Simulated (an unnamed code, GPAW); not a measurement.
# Li3SCl (model structure): what the settings do to the optical spectrum

How far do the settings move the optical read-outs of Li3SCl (model structure)? The structure is a model built here, which may or may not match a known phase. It was built so: All Br replaced by Cl and O replaced by S in the Pm-3m structure of Li3BrO. The cell is first relaxed with the unnamed code.

Program: GPAW 26.7.0. Level of theory: DFT, PBE, plane-wave PAW (GPAW data sets), scalar-relativistic, RPA, optical limit. Results are calculated unless marked as measured.

## (1) The starting structure

Symmetry: Pm-3m, No. 221, cubic system. The conventional cell has a = 4.190 Å, b = 4.190 Å, c = 4.190 Å, α = 90.00°, β = 90.00°, γ = 90.00°. Nearest to Cl lie 12 Li at 2.96 Å. Nearest to S lie 6 Li at 2.10 Å. Nearest to Li lie 2 S at 2.10 Å and 4 Cl at 2.96 Å and 8 Li at 2.96 Å. All Br replaced by Cl and O replaced by S in the Pm-3m structure of Li3BrO. Farther neighbours and most contacts between anions are not listed.

## (2) Relaxation

Spectra hang on bond lengths, so the cell is first brought to its minimum.

This step: DFT, PBE, plane-wave PAW, default files, scalar-relativistic, relaxation (unnamed code).

input.yaml

```yaml
crystal:
  lattice:
    - [4.19048842, 0.0, 0.0]
    - [0.0, 4.19048842, 0.0]
    - [0.0, 0.0, 4.19048842]
  atoms:
    - { symbol: Cl, position: [0.5, 0.5, 0.5] }
    - { symbol: S, position: [0.0, 0.0, 0.0] }
    - { symbol: Li, position: [0.0, 0.0, 0.5] }
    - { symbol: Li, position: [0.0, 0.5, 0.0] }
    - { symbol: Li, position: [0.5, 0.0, 0.0] }
kpoints:
  mp_grid: { grid: [5, 5, 5] }
scf:
  occupations: { method: fermi_dirac, width: 0.05 }
hamiltonian:
  xc: pbe
output:
  forces: true
  stress: true
relax:
  f_tol: 0.02
  max_steps: 50
  cell: {}
```

Launch:

```sh
dft run input.yaml --threads 1 --pin off --max-ram 4096MiB --backend cpu --events-out ev --progress --plain --runs-dir out
```

Numbers of over 12 decimals in the logs are rounded to 6 here.

Log:

```text
Engine: dft, aarch64-unknown-linux-gnu
Pseudopotentials: kind: paw
Pseudopotential: Cl, paw, valence charge 7, recommended cutoff 420 eV (normal), Cl.paw
Pseudopotential: S, paw, valence charge 6, recommended cutoff 420 eV (normal), S.paw
Pseudopotential: Li, paw, valence charge 3, recommended cutoff 420 eV (normal), Li.paw
Functional definition: PBE
  parameter kappa = 0.804
[...]
F+E_penalty+E_count = -2602.49232380 eV   max|allowed force component| = 3.800e-30 eV/Å   (the final SCF, on the basis selected at the relaxed cell)
  cell:  # Å, volume = 96.7965 Å³
    - [4.591485, 0, 0]
    - [0, 4.591485, 0]
    - [0, 0, 4.591485]
  atoms:
    - { symbol: Cl, position: [0.5, 0.500000, 0.500000] }
    - { symbol: S, position: [0, 0, 0] }
    - { symbol: Li, position: [0, 0, 0.500000] }
    - { symbol: Li, position: [0, 0.500000, 0] }
    - { symbol: Li, position: [0.5, 0, 0] }
[key lines of the parts left out:]
SCF converged after 5 iterations
Free energy (F): -2602.492324 eV
Fermi energy:    2.906117 eV
P = ⅓ Tr σ = 0.0021 GPa (0.021 kbar)
```

The job ended after 7.4 s (1 thread of Arm Neoverse V1, shared host; peak memory 0.29 GiB).

Step by step:

```tsv
step	energy less that of the first step (eV)	largest force component (eV/Å)	pressure (GPa)	volume (Å³)
1	0.0000	0.0000	13.50	73.59
2	-0.5583	0.0000	5.85	83.17
3	-0.7571	0.0000	1.45	92.34
4	-0.7750	0.0000	0.25	95.80
5	-0.7756	0.0000	0.00	96.61
6*	-0.7782	0.0000	0.06	96.61
7	-0.7782	0.0000	0.00	96.80
8*	-0.7782	0.0000	0.00	96.80
```

Relaxation steps marked * repeat the geometry before them on a plane-wave basis chosen anew for their cell, so energy and pressure can jump there.

Forces are held to the 48 operations that the run works with; a distortion that breaks them can't arise in this run.

```tsv
conventional cell, symmetrised	before	after	change
a (Å)	4.190	4.591	+9.6 %
b (Å)	4.190	4.591	+9.6 %
c (Å)	4.190	4.591	+9.6 %
volume (Å³/atom)	14.72	19.36	+31.5 %
```

The relaxed structure:

```
Cl S Li
1.0
     4.59149    0.00000    0.00000
     0.00000    4.59149    0.00000
     0.00000    0.00000    4.59149
Cl S Li
1 1 3
Direct
  0.50000 0.50000 0.50000
  0.00000 0.00000 0.00000
  0.00000 0.00000 0.50000
  0.00000 0.50000 0.00000
  0.50000 0.00000 0.00000
```

The relaxation ends with a pressure of 0.00 GPa.

## (3) Ground state

First the ground state: is it a metal or has it a gap?

This step: DFT, PBE, plane-wave PAW (GPAW data sets), scalar-relativistic, ground state (GPAW 26.7.0).

gs.py

```python
from ase import Atoms
from ase.dft.bandgap import bandgap
from gpaw import GPAW, PW, FermiDirac

atoms = Atoms(['Cl', 'S', 'Li', 'Li', 'Li'],
              cell=[[4.59148519, 0.00000000, 0.00000000],
                    [0.00000000, 4.59148519, 0.00000000],
                    [0.00000000, 0.00000000, 4.59148519]],
              scaled_positions=[[0.50000000, 0.50000000, 0.50000000],
                                [0.00000000, 1.00000000, 0.00000000],
                                [0.00000000, 0.00000000, 0.50000000],
                                [0.00000000, 0.50000000, 1.00000000],
                                [0.50000000, 0.00000000, 1.00000000]],
              pbc=[True, True, True])
atoms.calc = GPAW(mode=PW(500), xc='PBE', kpts={'size': (5, 5, 5), 'gamma': True},
                  occupations=FermiDirac(0.05), maxiter=150, txt='gs.txt')
print('energy (eV)', atoms.get_potential_energy())
print('Fermi level (eV)', atoms.calc.get_fermi_level())
print('valence electrons', atoms.calc.get_number_of_electrons())
print('gap (eV)', bandgap(atoms.calc, output=None)[0])
print('direct gap (eV)', bandgap(atoms.calc, direct=True, output=None)[0])
atoms.calc.write('gs.gpw')
```

Launch:

```sh
OMP_NUM_THREADS=1 python gs.py
```

Log:

```text
__  _  _
 | _ |_)|_||  |
 |__||  | ||/\| - 26.7.0

Versions:
  Python: 3.12.14
  ASE:    3.29.0
  Numpy:  2.5.5
  Scipy:  1.18.1
  Libxc:  7.0.0

Input parameters:
  mode=PW(ecut=500.0),
  kpts=MonkhorstPack(size=(5, 5, 5), gamma=True),
  maxiter=150,
  occupations=Occupations(name='fermi-dirac', width=0.05, fixmagmom=False),
  xc=XC(name='PBE')

Diagonalizing LCAO Hamiltonian
Converting LCAO to pw mode
[...]
|         12 |        10.312 |     0.000 |
|         13 |        10.312 |     0.000 |

Gap: 4.152 eV
Transition (v -> c):
  (s=0, k=7, n=7, [0.40, 0.40, 0.00]) -> (s=0, k=0, n=8, [0.00, 0.00, 0.00])
Direct/indirect transitions are different
Direct gap: 4.454 eV
Transition at: (s=0, k=0, n=7, [0.00, 0.00, 0.00])

--- standard output ---
energy (eV) -18.431205
Fermi level (eV) 1.640771
valence electrons 16.0
gap (eV) 4.151747
direct gap (eV) 4.454471
[key lines of the parts left out:]
Converged in 9 steps
Free energy:     -18.431205
dipole moment: (-19.962905, -19.962905, -19.962905)  # |e|*Ang
```

This step gave:

| Item | Value |
| --- | --- |
| energy | -18.43 eV |
| Fermi energy | 1.641 eV |
| gap on the k-mesh | 4.152 eV |
| direct gap on the mesh | 4.454 eV |
| electrons | 16 |

There is a gap, 4.15 eV on this mesh (points off the mesh can give less), so no carriers' term is needed.

## (4) Bands for the response

At the fixed density, many empty bands are solved on the mesh of the response, since the spectrum sums over them.

This step: DFT, PBE, plane-wave PAW (GPAW data sets), scalar-relativistic, bands at fixed density (GPAW 26.7.0).

nscf.py

```python
from ase.dft.bandgap import bandgap
from gpaw import GPAW, FermiDirac

calc = GPAW('gs.gpw').fixed_density(kpts={'size': (6, 6, 6), 'gamma': True}, nbands=47, convergence={'bands': 41},
                                    occupations=FermiDirac(0.001), txt='nscf.txt')
print('gap (eV)', bandgap(calc, output=None)[0])
print('direct gap (eV)', bandgap(calc, direct=True, output=None)[0])
print('top band over the Fermi level (eV)', min(calc.get_eigenvalues(kpt=k)[40] for k in range(len(calc.get_ibz_k_points()))) - calc.get_fermi_level())
calc.write('full.gpw', mode='all')
```

Launch:

```sh
OMP_NUM_THREADS=1 python nscf.py
```

Log:

```text
Diagonalizing LCAO Hamiltonian
Converting LCAO to pw mode
convergence criteria:
- Maximum integral of absolute [eigenst]ate change: 4e-08 eV^2 / valence electron
maximum number of iterations: 150

SCF iterations
|iter     |      energy | eigst |  dens |
|iter:   1||             | +3.56 |       |
|iter:   2||             | +2.28 |       |
|iter:   3||             | +1.31 |       |
[...]
|iter:  12||             | -6.47 |       |
|iter:  13||             | -7.20 |       |
|iter:  14||             | -7.71c|       |
SCF steps: 14
  __  _  _
 | _ |_)|_||  |
 |__||  | ||/\| - 26.7.0

Versions:
  Python: 3.12.14
  ASE:    3.29.0
  Numpy:  2.5.5
  Scipy:  1.18.1
  Libxc:  7.0.0

Input parameters:
  mode=PW(ecut=500.0),
  convergence={'bands': 41},
  gpts=array([24, 24, 24]),
  kpts=MonkhorstPack(size=(6, 6, 6), gamma=True),
  maxiter=150,
  nbands=47,
  occupations=Occupations(name='fermi-dirac', width=0.001, fixmagmom=False),
  parallel={},
  xc=XC(name='PBE')

--- standard output ---
gap (eV) 4.114535
direct gap (eV) 4.179642
top band over the Fermi level (eV) 22.779723
```

This step gave:

```
gap on the k-mesh      : 4.115 eV
direct gap on the mesh : 4.180 eV
```

## (5) Dielectric function, RPA

Transitions between filled and empty bands, summed over the zone, give the optical response, so mesh, band count and broadening shape it.

The induced potential is part of this response.

This step: DFT, PBE, plane-wave PAW (GPAW data sets), scalar-relativistic, RPA, optical limit (GPAW 26.7.0).

df.py

```python
from gpaw.response.df import DielectricFunction

df = DielectricFunction('full.gpw', frequencies={'type': 'nonlinear', 'domega0': 0.03, 'omega2': 8},
                        ecut=30,
                        eta=0.2,
                        nbands=41,
                        txt='df.txt')
for direction in ['x']:
    df.get_dielectric_function(xc='RPA', direction=direction, filename=f'df_{direction}.csv')
```

Launch:

```sh
OMP_NUM_THREADS=1 python df.py
```

Log:

```text
Using integrator: PointIntegrator
NonLinearFrequencyDescriptor(from 0.000 to 40.239 eV, 436 points)
Nonperiodic BCs:  [False False False]
Using integrator: PointIntegrator
NonLinearFrequencyDescriptor(from 0.000 to 40.239 eV, 436 points)
Nonperiodic BCs:  [False False False]

Calculating chi0 body with:
    Ground state adapter containing:
    Number of spins: 1
    Number of kpoints: 216
    Number of irreducible kpoints: 20
    Number of completely occupied states: 8
    Number of partially occupied states: 8

    Linear response parametrization:
    q_c: [0.0, 0.0, 0.0]
[...]
Calculating chi0 optical extensions with:
    Ground state adapter containing:
    Number of spins: 1
    Number of kpoints: 216
    Number of irreducible kpoints: 20
    Number of completely occupied states: 8
    Number of partially occupied states: 8

    Linear response parametrization:
    Number of frequency points: 436
    Planewave cutoff: 30.0
    Number of bands: 41
    Number of planewaves: 33
    Broadening (eta): 0.2
Integrating chi0 head and wings.

Symmetries of q_c:
    Direct symmetries (Uq -> q): 48
    Indirect symmetries (TUq -> q): 0
In total 48 allowed symmetries.

20 groups of equivalent kpoints. 90.740741% reduction.

Integral kind: spectral function wings
```

Numbers from this step:

```
electronic dielectric constant ε∞, mean over x, y and z (by symmetry where fewer were run) : 2.864
```

The Im ε, E ∥ x has structure finer than the step of the table below, so its rows give means over 0.5 eV, whole bins alone (the curve runs from 0 to 15.0 eV). Peaks (eV: height): 5.77: 3.55, 8.09: 3.35, 10.45: 2.07.

Sum at mesh points, not converged in k; values under the direct gap are tails of Lorentzian lines. The Im ε, E ∥ x by photon energy; means over each step:

```tsv
photon energy (eV)	Im ε, E ∥ x
0.5	0.00738
1.0	0.0154
1.5	0.0249
2.0	0.0371
2.5	0.0545
3.0	0.0825
3.5	0.139
4.0	0.335
4.5	0.877
5.0	2.40
5.5	3.08
6.0	2.92
6.5	1.97
7.0	2.56
7.5	2.76
8.0	3.13
8.5	2.87
9.0	2.18
9.5	1.61
10.0	1.75
10.5	2.00
11.0	1.62
11.5	1.27
12.0	1.25
12.5	1.43
13.0	1.17
13.5	1.08
14.0	0.955
14.5	0.749
```

## (6) Local-field cutoff, 20 eV

The size of the dielectric matrix is changed.

Changes to df.py since step 5:

```diff
@@ -3,3 +3,3 @@
 df = DielectricFunction('full.gpw', frequencies={'type': 'nonlinear', 'domega0': 0.03, 'omega2': 8},
-                        ecut=30,
+                        ecut=20,
                         eta=0.2,
```

Launch:

```sh
OMP_NUM_THREADS=1 python df.py
```

Log:

```text
Using integrator: PointIntegrator
NonLinearFrequencyDescriptor(from 0.000 to 40.239 eV, 436 points)
Nonperiodic BCs:  [False False False]
Using integrator: PointIntegrator
NonLinearFrequencyDescriptor(from 0.000 to 40.239 eV, 436 points)
Nonperiodic BCs:  [False False False]

Calculating chi0 body with:
    Ground state adapter containing:
    Number of spins: 1
    Number of kpoints: 216
    Number of irreducible kpoints: 20
    Number of completely occupied states: 8
    Number of partially occupied states: 8

    Linear response parametrization:
    q_c: [0.0, 0.0, 0.0]
[...]
Calculating chi0 optical extensions with:
    Ground state adapter containing:
    Number of spins: 1
    Number of kpoints: 216
    Number of irreducible kpoints: 20
    Number of completely occupied states: 8
    Number of partially occupied states: 8

    Linear response parametrization:
    Number of frequency points: 436
    Planewave cutoff: 20.0
    Number of bands: 41
    Number of planewaves: 19
    Broadening (eta): 0.2
Integrating chi0 head and wings.

Symmetries of q_c:
    Direct symmetries (Uq -> q): 48
    Indirect symmetries (TUq -> q): 0
In total 48 allowed symmetries.

20 groups of equivalent kpoints. 90.740741% reduction.

Integral kind: spectral function wings
```

Numbers from this step:

* electronic dielectric constant ε∞, mean over x, y and z (by symmetry where fewer were run): 2.867

The local-field cutoff is low, so local fields may not be converged.

The Im ε has structure finer than the step of the table below, so its rows give means over 0.5 eV, whole bins alone (the curve runs from 0 to 15.0 eV). Peaks (eV: height): base run 5.77: 3.55, 8.09: 3.35, 10.45: 2.07; local-field cutoff, 20 eV 5.77: 3.54, 8.03: 3.22, 10.45: 2.21.

The runs together. Im ε against photon energy; means over each step:

```tsv
photon energy (eV)	base run	local-field cutoff, 20 eV
0.5	0.00738	0.00738
1.0	0.0154	0.0154
1.5	0.0249	0.0249
2.0	0.0371	0.0371
2.5	0.0545	0.0545
3.0	0.0825	0.0825
3.5	0.139	0.139
4.0	0.335	0.335
4.5	0.877	0.876
5.0	2.40	2.40
5.5	3.08	3.07
6.0	2.92	2.90
6.5	1.97	1.99
7.0	2.56	2.64
7.5	2.76	2.76
8.0	3.13	3.04
8.5	2.87	2.74
9.0	2.18	2.19
9.5	1.61	1.64
10.0	1.75	1.86
10.5	2.00	2.12
11.0	1.62	1.65
11.5	1.27	1.21
12.0	1.25	1.22
12.5	1.43	1.39
13.0	1.17	1.15
13.5	1.08	1.05
14.0	0.955	0.930
14.5	0.749	0.724
```

ε∞ hardly moves (2.864 to 2.867).

## (7) Another setting tried

In this try the input is made faulty on purpose, to show what that does.

df.py

```python
from gpaw.response.df import DielectricFunction

df = DielectricFunction('full.gpw', frequencies={'type': 'nonlinear', 'domega0': 0.03, 'omega2': 8},
                        ecut=30,
                        eta=0.2,
                        nbands=9,
                        txt='df.txt')
for direction in ['x']:
    df.get_dielectric_function(xc='RPA', direction=direction, filename=f'df_{direction}.csv')
```

Launch:

```sh
OMP_NUM_THREADS=1 python df.py
```

Log:

```text
Using integrator: PointIntegrator
NonLinearFrequencyDescriptor(from 0.000 to 19.326 eV, 323 points)
Nonperiodic BCs:  [False False False]
Using integrator: PointIntegrator
NonLinearFrequencyDescriptor(from 0.000 to 19.326 eV, 323 points)
Nonperiodic BCs:  [False False False]

Calculating chi0 body with:
    Ground state adapter containing:
    Number of spins: 1
    Number of kpoints: 216
    Number of irreducible kpoints: 20
    Number of completely occupied states: 8
    Number of partially occupied states: 8

    Linear response parametrization:
    q_c: [0.0, 0.0, 0.0]
    Number of frequency points: 323
    Planewave cutoff: 30.0
    Number of bands: 9
    Number of planewaves: 33
    Broadening (eta): 0.2

Integrating chi0 body.

Symmetries of q_c:
    Direct symmetries (Uq -> q): 48
    Indirect symmetries (TUq -> q): 0
In total 48 allowed symmetries.

20 groups of equivalent kpoints. 90.740741% reduction.

Integral kind: spectral function

Calculating chi0 optical extensions with:
    Ground state adapter containing:
    Number of spins: 1
    Number of kpoints: 216
    Number of irreducible kpoints: 20
    Number of completely occupied states: 8
    Number of partially occupied states: 8

    Linear response parametrization:
    Number of frequency points: 323
    Planewave cutoff: 30.0
    Number of bands: 9
    Number of planewaves: 33
    Broadening (eta): 0.2
Integrating chi0 head and wings.

Symmetries of q_c:
    Direct symmetries (Uq -> q): 48
    Indirect symmetries (TUq -> q): 0
In total 48 allowed symmetries.

20 groups of equivalent kpoints. 90.740741% reduction.

Integral kind: spectral function wings
```

The run finished. A setting was moved off its sound value on purpose, so it serves as a test and not as the result.

The fault put into the input: too few bands in the response.

The cure is to go back to the base run's input.

ε∞ goes from 2.86 to 1.79.

The Im ε has structure finer than the step of the table below, so its rows give means over 0.5 eV, whole bins alone (the curve runs from 0 to 15.0 eV). Peaks (eV: height): sound run 5.77: 3.55, 8.09: 3.35, 10.45: 2.07; this run 5.82: 4.11.

The runs together. Im ε against photon energy; means over each step:

```tsv
photon energy (eV)	sound run	this run
0.5	0.00738	0.00535
1.0	0.0154	0.0113
1.5	0.0249	0.0186
2.0	0.0371	0.0284
2.5	0.0545	0.0433
3.0	0.0825	0.0689
3.5	0.139	0.124
4.0	0.335	0.324
4.5	0.877	0.879
5.0	2.40	2.55
5.5	3.08	3.43
6.0	2.92	3.41
6.5	1.97	1.37
7.0	2.56	0.648
7.5	2.76	0.314
8.0	3.13	0.119
8.5	2.87	0.0648
9.0	2.18	0.0430
9.5	1.61	0.0309
10.0	1.75	0.0233
10.5	2.00	0.0182
11.0	1.62	0.0146
11.5	1.27	0.0120
12.0	1.25	0.00996
12.5	1.43	0.00841
13.0	1.17	0.00719
13.5	1.08	0.00624
14.0	0.955	0.00554
14.5	0.749	0.00540
```

(Continued in part 2 of 2.)

[Machine, clock and banner lines and Python warnings are left out of the logs.]

[Logs are printed without paths, hosts, clocks, repeated set-up lines and the standing remarks that a program may print on its own settings, such as how far it seeks lower states.]

[Hosts, paths, dates, database ids (printed as entryN), source tags and the programs' standing remarks are cut or masked in the printed files.]
